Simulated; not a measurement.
The system is VBrO, space group Pmmn.

Symmetry: Pmmn, No. 59, orthorhombic system. The conventional cell has a = 3.380 Å, b = 3.775 Å, c = 8.425 Å, α = 90.00°, β = 90.00°, γ = 90.00°. V has 4 O at 1.97 to 2.07 Å and 2 Br at 2.53 Å nearest. Nearest to Br lie 2 V at 2.53 Å. O has 4 V at 1.97 to 2.07 Å nearest. Farther neighbours and most contacts between anions are not listed.

```xyz
12
Lattice="6.7600 0.0000 0.0000 0.0000 3.7750 0.0000 0.0000 0.0000 8.4250" Properties=species:S:1:pos:R:3 pbc="T T T"
V     1.6900    1.8875    0.8762
V     5.0700    1.8875    0.8762
V     0.0000    0.0000    7.5488
V     3.3800    0.0000    7.5488
Br    0.0000    1.8875    2.7634
Br    3.3800    1.8875    2.7634
Br    1.6900    0.0000    5.6616
Br    5.0700    0.0000    5.6616
O     0.0000    1.8875    8.1133
O     3.3800    1.8875    8.1133
O     1.6900    0.0000    0.3117
O     5.0700    0.0000    0.3117
```

Method: PBEsol with U = 2.56 eV on V d; plane-wave spin-polarised DFT, collinear, default PAW files, self-consistent single point. Run with cutoff 420 eV, 4×8×4 k-mesh, Fermi-Dirac occupations, smearing width 0.1 eV, search for lower states off, initial order antiferro q=(1/2,0,0) +-+-, supercell matrix ([2, 0, 0], [0, 1, 0], [0, 0, 1]), start orbitals matrices of the lowest run, PAW set soft 2, starting moments 2 -2 2 -2 0 0 0 0 0 0 0 0 μB. Functional: PBEsol with U = 2.56 eV on V d. The cell is a database entry; whether it is the phase that this substance takes at low temperature was not checked, so the results belong to this structure alone. The program's own search for lower states was off in the run that this rests on.

Give the site moment at this level of theory.

Opposed moments of equal size cancel, so the cell has no net moment. Symmetry leaves 3 kinds of site among the 12 atoms, and equivalent atoms carry values of equal size. Of the site moment by atom, the largest in size is 1.51 μB, on V1.

Site moment by atom:

| atom | site moment (μB) |
| --- | --- |
| V1 | 1.51 |
| V2 | -1.51 |
| V3 | 1.51 |
| V4 | -1.51 |
| Br5 | 0.00 |
| Br6 | 0.00 |
| Br7 | 0.00 |
| Br8 | 0.00 |
| O9 | -0.01 |
| O10 | 0.01 |
| O11 | -0.01 |
| O12 | 0.01 |

Measured cost: 34 s on 4 threads of Arm Neoverse V1, shared host (SCF, PBEsol+U, spin-polarised, VBrO, 12 atoms, k-mesh 4×8×4, cutoff 420 eV).

[Logs and program files are shortened in this print: banners, set-up blocks, solver, clock and traceback lines can be left out without a mark of their own.]

[Logs are printed without paths, hosts, clocks, repeated set-up lines and the standing remarks that a program may print on its own settings, such as how far it seeks lower states.]

[Hosts, paths, dates, database ids (printed as entryN), source tags and the programs' standing remarks are cut or masked in the printed files.]

[Where a cell is said to come from a database of computed structures, the database is the Materials Project.]
